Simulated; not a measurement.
# The substitutional impurity Si_O in Al2O3 (R-3c) at charge −2, part 2 of 2

How does the lattice of Al2O3 (R-3c) respond to Si_O at charge −2, and which states lie at the filling edge? The model is a cell of 80 host atoms with 1 O taken out and 1 Si put in.

Plane-wave PAW DFT, PBEsol; relaxation and single points of a defect supercell at fixed charge in a uniform background.

So far: The structure; Geometry, PBEsol.

**3. Single point**

Level of this step: plane-wave PAW DFT, PBEsol; single point of a charged defect supercell on the structure relaxed with PBEsol; PAW set soft_1.

The relaxed structure is kept and the sampling changed to a 2×2×2 shifted mesh. This run also reports how far each state near the gap is spread.

The sampling is now a 2×2×2 shifted mesh.

File qm2.point/input.yaml:

```yaml
crystal:
  checkpoint: "../qm2.relax.run"
  host: checkpoint
total_charge: -2
basis:
  ecutwfc: 420
  xc_grid: 2
hamiltonian:
  xc: pbesol
  pseudopotentials: { kind: paw, paw: { folder: soft_1 }, xc_functional: pbe }
kpoints:
  mp_grid: { grid: [2, 2, 2], shift: [0.5, 0.5, 0.5] }
scf:
  occupations: { method: fermi_dirac, width: 0.01 }
  max_iter: 80
output:
  forces: true
  eigenvalues: true
  charged_corrections:
    epsilon: [3.29, 3.29, 3.26]
    static_epsilon: [9.66, 9.66, 11.75]
    defect_position: [0.625, 0.277916, 0.472084]
  eigenstates: { localisation: true }
  populations: true
  band_densities: [{ bands: [v1, v1] }, { bands: [c1, c1] }]
  write_density: true
  write_potential: true
  volumetric_format: npy
checkpoint:
  read: "../qm2.relax.run"
  write: "../qm2.point.run"
  compress: false
  write_wavefunctions: false
  write_every: 100000
```

Run with:

```sh
$ dft run input.yaml --threads 4 --pin off --max-ram 7536MiB --backend cpu --events-out ev --progress --plain --runs-dir out
```

Numbers of over 12 decimals in the logs are rounded to 6 here.

Output:

```text
[...]
crystal.checkpoint: the structure is that of <dir>, a `relax` run, at its step 7: its result, under pbesol at a charge of -2 e; 80 atoms read, 0 with a starting moment; crystal.structure_sha256 for this input is
[...]
Crystal: 80 atoms, lattice volume = 684.717 Å³
Basis set: ecut = 420 eV, 13355 PW (Γ), exchange–correlation on 144×144×144 points (8 copies of the dense FFT grid, shifted against one another)
Bands: 272, of which v1, the nominal top of the filled ones, is band 192 counted from 1 (191 counted from 0)
Symmetry: 1 space group operations
[...]
k-points: 4 of 8 (time reversal used)
[...]
SCF iter   6: F=-43856.283849 eV  HF=-43856.283849 eV  |F-HF|=1.67e-9  |Δ(HF+E_count)|=   1.86e-8  Δρ=1.65e-6  dr2=1.73e-8  ethr=2.60e-11  ⟨swp⟩=12.5  Hψ=7606  notcnv=0
SCF 1 converged in 6 iterations: F = -43856.283849 eV  dr2 = 1.73e-8
[...]
SCF converged after 6 iterations
Free energy (F): -43856.283849 eV
[...]
Internal energy: -43856.283849 eV  (E = F + TS)
E sigma→0 (E₀):  -43856.283849 eV
Fermi energy:    13.104936 eV
[...]
--- Forces (eV/Å), atoms counted from 1 ---
  atom   1  Al     0.00014888     0.00274129     0.00374894
  atom   2  Al     0.00587179     0.00727668    -0.01249028
  [... 13 atoms left out ...]
  atom  16  O      0.01312863     0.03058588     0.01688229
  [... 1 atom left out ...]
  atom  18  O      0.00060080     0.00409502    -0.00663904
  [... 22 atoms left out ...]
  atom  41  Al    -0.00801186    -0.00209880     0.01437414
  [... 7 atoms left out ...]
  atom  49  Si     0.01517652    -0.02751967    -0.00313655
  [... 3 atoms left out ...]
  atom  53  Al    -0.00329240     0.00945894    -0.01091133
  atom  54  Al    -0.00729247     0.00665821     0.00970206
  [... 2 atoms left out ...]
  atom  57  O      0.00164188    -0.00399681     0.00929163
  atom  58  O     -0.00454263     0.00248043     0.00474201
  [... 21 atoms left out ...]
  atom  80  O     -0.03411624     0.00391348    -0.01726054
  max |Σ_I F_I| component: 3.62e-6 eV/Å
[...]
F Makov-Payne    = n/a  (the rows are of the electrons' constant alone; dft place-levels tells what screens the charge)
[...]
--- Band table (eV) ---
[...]
[... further k-points left out ...]
--- Löwdin populations: 80 sites ---
  site symbol       q [e]
     0     Al      1.7616
     1     Al      1.9616
  [... 13 atoms left out ...]
    15      O      6.8009
  [... 1 atom left out ...]
    17      O      6.8046
  [... 22 atoms left out ...]
    40     Al      1.9614
  [... 7 atoms left out ...]
    48     Si      4.9084
  [... 3 atoms left out ...]
    52     Al      1.9249
    53     Al      1.9244
  [... 2 atoms left out ...]
    56      O      6.7863
    57      O      6.8054
  [... 21 atoms left out ...]
    79      O      6.8008
  spilling = 0.008167 (of n_electrons = 384.000000)
--- Band densities, each state counted as filled ---
  window                                       electrons  max residual (eV)  cut levels
  bands: [v1, v1]                               2.000000             3.5e-9           0
  bands: [c1, c1]                               2.000000             5.3e-5           0
```

Elapsed: 24 s, on 4 threads of Intel Xeon Gold 6455B (Sapphire Rapids), shared host; peak memory 3.6 GiB; 89 s of CPU time.

Under PBEsol at a 2×2×2 shifted mesh the largest force component on this structure is 0.03 eV/Å.

States next to the filling edge at the first k-point, on the run's own zero (eigenstates.tsv). The participation number counts the atoms that a state is spread over, of 80; bands count from 0.

```
spin  band  energy (eV)  occupation  participation  largest share on  share
both   186        7.602        2.00           21.9               O58   0.11
both   187        7.673        2.00           10.5               O80   0.20
both   188        7.841        2.00           17.4              Si49   0.12
both   189       11.000        2.00            5.9              Si49   0.36
both   190       11.492        2.00            5.9              Si49   0.37
both   191       12.083        2.00            5.3              Si49   0.41
both   192       14.115        0.00           77.7               O48   0.02
both   193       15.510        0.00           75.0               O48   0.02
both   194       16.071        0.00           35.4              Si49   0.08
both   195       16.130        0.00           29.8              Si49   0.09
both   196       16.225        0.00           49.9              Si49   0.05
```

Under PBEsol at the first k-point of a 2×2×2 shifted mesh, the highest filled state is spread over 5 of 80 atoms, and the lowest empty one, 2.03 eV above it, is spread over 78 of 80 atoms.

Löwdin populations of the atoms near the centre, and their excess over far atoms of the same element, which can also hold differences between inequivalent host sites (the log counts sites from 0):

| atom | distance from the centre (Å) | electrons | excess |
| --- | --- | --- | --- |
| Si49 | 0.17 | 4.908 | - |
| Al53 | 2.06 | 1.925 | 0.166 |
| Al54 | 2.07 | 1.924 | 0.166 |
| Al2 | 2.18 | 1.962 | 0.203 |
| Al41 | 2.19 | 1.961 | 0.203 |
| O16 | 2.69 | 6.801 | 0.016 |
| O80 | 2.69 | 6.801 | 0.016 |
| O18 | 2.82 | 6.805 | 0.020 |

Smooth density of the highest filled band in the bc plane at fractional x = 0.625, through the centre, with atoms of Al and Si and O within 0.45 Å of it.

Ten steps, logarithmic in the rise over the least value, from '0' (0.00 Å⁻³) to '9' (0.23 Å⁻³), each cell a mean:
```
00000001210000000000000000000
00000000220000000000000000000
00000000000000000000000000000
00000000000000000000000000000
00000000000000000000000000000
00011000000000000000000000000
00022221121000000000000000000
00024555323100000000000000000
12213678752100000000000000000
13443479986410000000000000000
13577558998753100000000000000
02589866899864200000010000000
11379997579975300000012210000
12247999756776311000000110000
01214789974555311100000000000
00101467886323310000000000000
00000245666410100000000000000
00000022334320000000000000000
00000000001110000000000000000
00000000011000000000000000000
00000000000000000000000000000
00000000000000000000000000000
00000000000000000000000000000
00000001100000000000000000000
```
Columns run along b (10.3 Å), rows up along c (10.3 Å). Atoms in or near the plane, at fractional coordinates: Al at (0.07, 0.08), Al at (0.18, 0.18), Si at (0.30, 0.45), O at (0.27, 0.97), Al at (0.57, 0.07), Al at (0.68, 0.18), O at (0.77, 0.48), Al at (0.56, 0.57), Al at (0.67, 0.68), O at (0.78, 0.97).

Smooth density of the lowest empty band in the bc plane at fractional x = 0.625, through the centre, with atoms of Al and Si and O within 0.45 Å of it.

Ten steps, logarithmic in the rise over the least value, from '0' (0.01 × 1e-2 Å⁻³) to '9' (3.57 × 1e-2 Å⁻³), each cell a mean:
```
22344258983232223454269852333
11124425784133112245436762232
21113442232234212124432231233
32223444322344432124444322333
33444544333444444444543333333
33444554222344334445543223333
32233444222234333444443111333
32112233211134443444333211234
43112333311245555444444321234
43223444432355555553233443345
43234555543356654552343234445
44334555443235654443488613444
22233454333213444444379951333
12112344344420122233237862232
22112333345530011113321331333
32234432234431023333333223444
34455654201110024555443334444
33455665410000024565542113444
33455555421223234555543121244
43455544421245544555444222134
44445554431245655555445421134
44444333432245555554334543345
44343144323345554442133344445
44343268841334444443378523444
```
Columns run along b (10.3 Å), rows up along c (10.3 Å). Atoms in or near the plane, at fractional coordinates: Al at (0.07, 0.08), Al at (0.18, 0.18), Si at (0.30, 0.45), O at (0.27, 0.97), Al at (0.57, 0.07), Al at (0.68, 0.18), O at (0.77, 0.48), Al at (0.56, 0.57), Al at (0.67, 0.68), O at (0.78, 0.97).

Electrostatic potential energy in the bc plane at fractional x = 0.625, through the centre, with atoms of Al and Si and O within 0.45 Å of it. With pseudopotentials it is smooth inside the atoms' cores, unlike the true potential.

Ten even steps from '0' (-22 eV) to '9' (14 eV), each cell a mean:
```
87556740006999976457710028999
98888885104999987778972007999
99889999868999998899998668999
99989999999999999889999999999
99877789999999998767899999999
99854468999999998544579999999
99864545888999998646646889999
88985554688888788756754788988
56888655689986456775544689876
45579877899985455577656789975
45558865689996467558645899986
64457720138999645547400289998
87667831632799975457710039999
98889972340499998888972018999
98899998410489999899999778999
99888999976799999889999999999
99866789999999998767899999999
99754457999999998644578999999
99855764799999998646646889999
78875565588998788755754777887
45677544578986456775544688875
56557876789986455578766789974
47756744799997467557756899986
64545610059999745546500289998
```
Columns run along b (10.3 Å; values clipped at the 3rd and 97th percentile), rows up along c (10.3 Å). Atoms in or near the plane, at fractional coordinates: Al at (0.07, 0.08), Al at (0.18, 0.18), Si at (0.30, 0.45), O at (0.27, 0.97), Al at (0.57, 0.07), Al at (0.68, 0.18), O at (0.77, 0.48), Al at (0.56, 0.57), Al at (0.67, 0.68), O at (0.78, 0.97).

From the caveats of place-levels on the PBEsol run of this state at a 2×2×2 shifted mesh, each cut to its opening words:

- charge −2: it parts from the run that its charge is read beside by 2 carriers, of which the mean alone is read, by its potential at epsilon [3.29, 3.29, 3.26], taken for [...]
- charge −2: its displacements don't fall off away from the defect: farther atoms stand 0.03 Å off the host's places

**4. What came out**

```
charge                                                                 : −2
total moment                                                           : none, the run has no spin polarisation
energy gained in the first finished relaxation of this state as set up : 8.17 eV, from the randomly displaced start
largest displacement from the ideal sites                              : 0.36 Å
neighbours of Si49                                                     : Al 2.10, Al 2.10, Al 2.19, Al 2.19, O 2.83, O 2.84, O 2.84, O 2.84, O 2.86, O 2.86 Å
correction by place-levels, image charge and alignment (PBEsol)        : 0.61 eV
move of Si49 off its site                                              : 0.17 Å
highest filled state at the first k-point                              : spread over 5 of 80 atoms
lowest empty state at the first k-point                                : 2.03 eV above it, spread over 78 of 80 atoms
```

**Reading.** At charge −2 the cell relaxes by 8.17 eV from its start (a figure that depends in part on that start) in its first finished relaxation; after the last one (PBEsol) atoms stand up to 0.36 Å from the ideal sites; at the first k-point the highest filled state is spread over 5 of 80 atoms and the lowest empty one lies 2.03 eV above it. place-levels (PBEsol) holds charge −2 at 0 μB, and puts (−1/−2) at 5.26 eV above the valence top, with a gap of 6.04 eV. The energy fell by 8.165 eV from the randomly displaced start; against the sites as typed, Al41 ends farthest off, by 0.36 Å, once the mean shift is taken out. Against a neutral run at the same places, place-levels reads the difference in charge as narrow (1.04 Å where it is widest against the cell, wide from 1.36 Å); the carrier so read can be that of either run. Keep in mind: PBEsol makes the gap too small and tends to spread out bound carriers.

[Logs are printed without paths, hosts, clocks, repeated set-up lines and the standing remarks that a program may print on its own settings, such as how far it seeks lower states.]

[Hosts, paths, dates, database ids (printed as entryN), source tags and the programs' standing remarks are cut or masked in the printed files.]

[A defect's name tells the site on which it was built; relaxed atoms can leave that site.]

[For some hosts the program warned that the k-mesh of the response run may be too coarse for force constants and the static dielectric constant; such warnings are not shown here.]
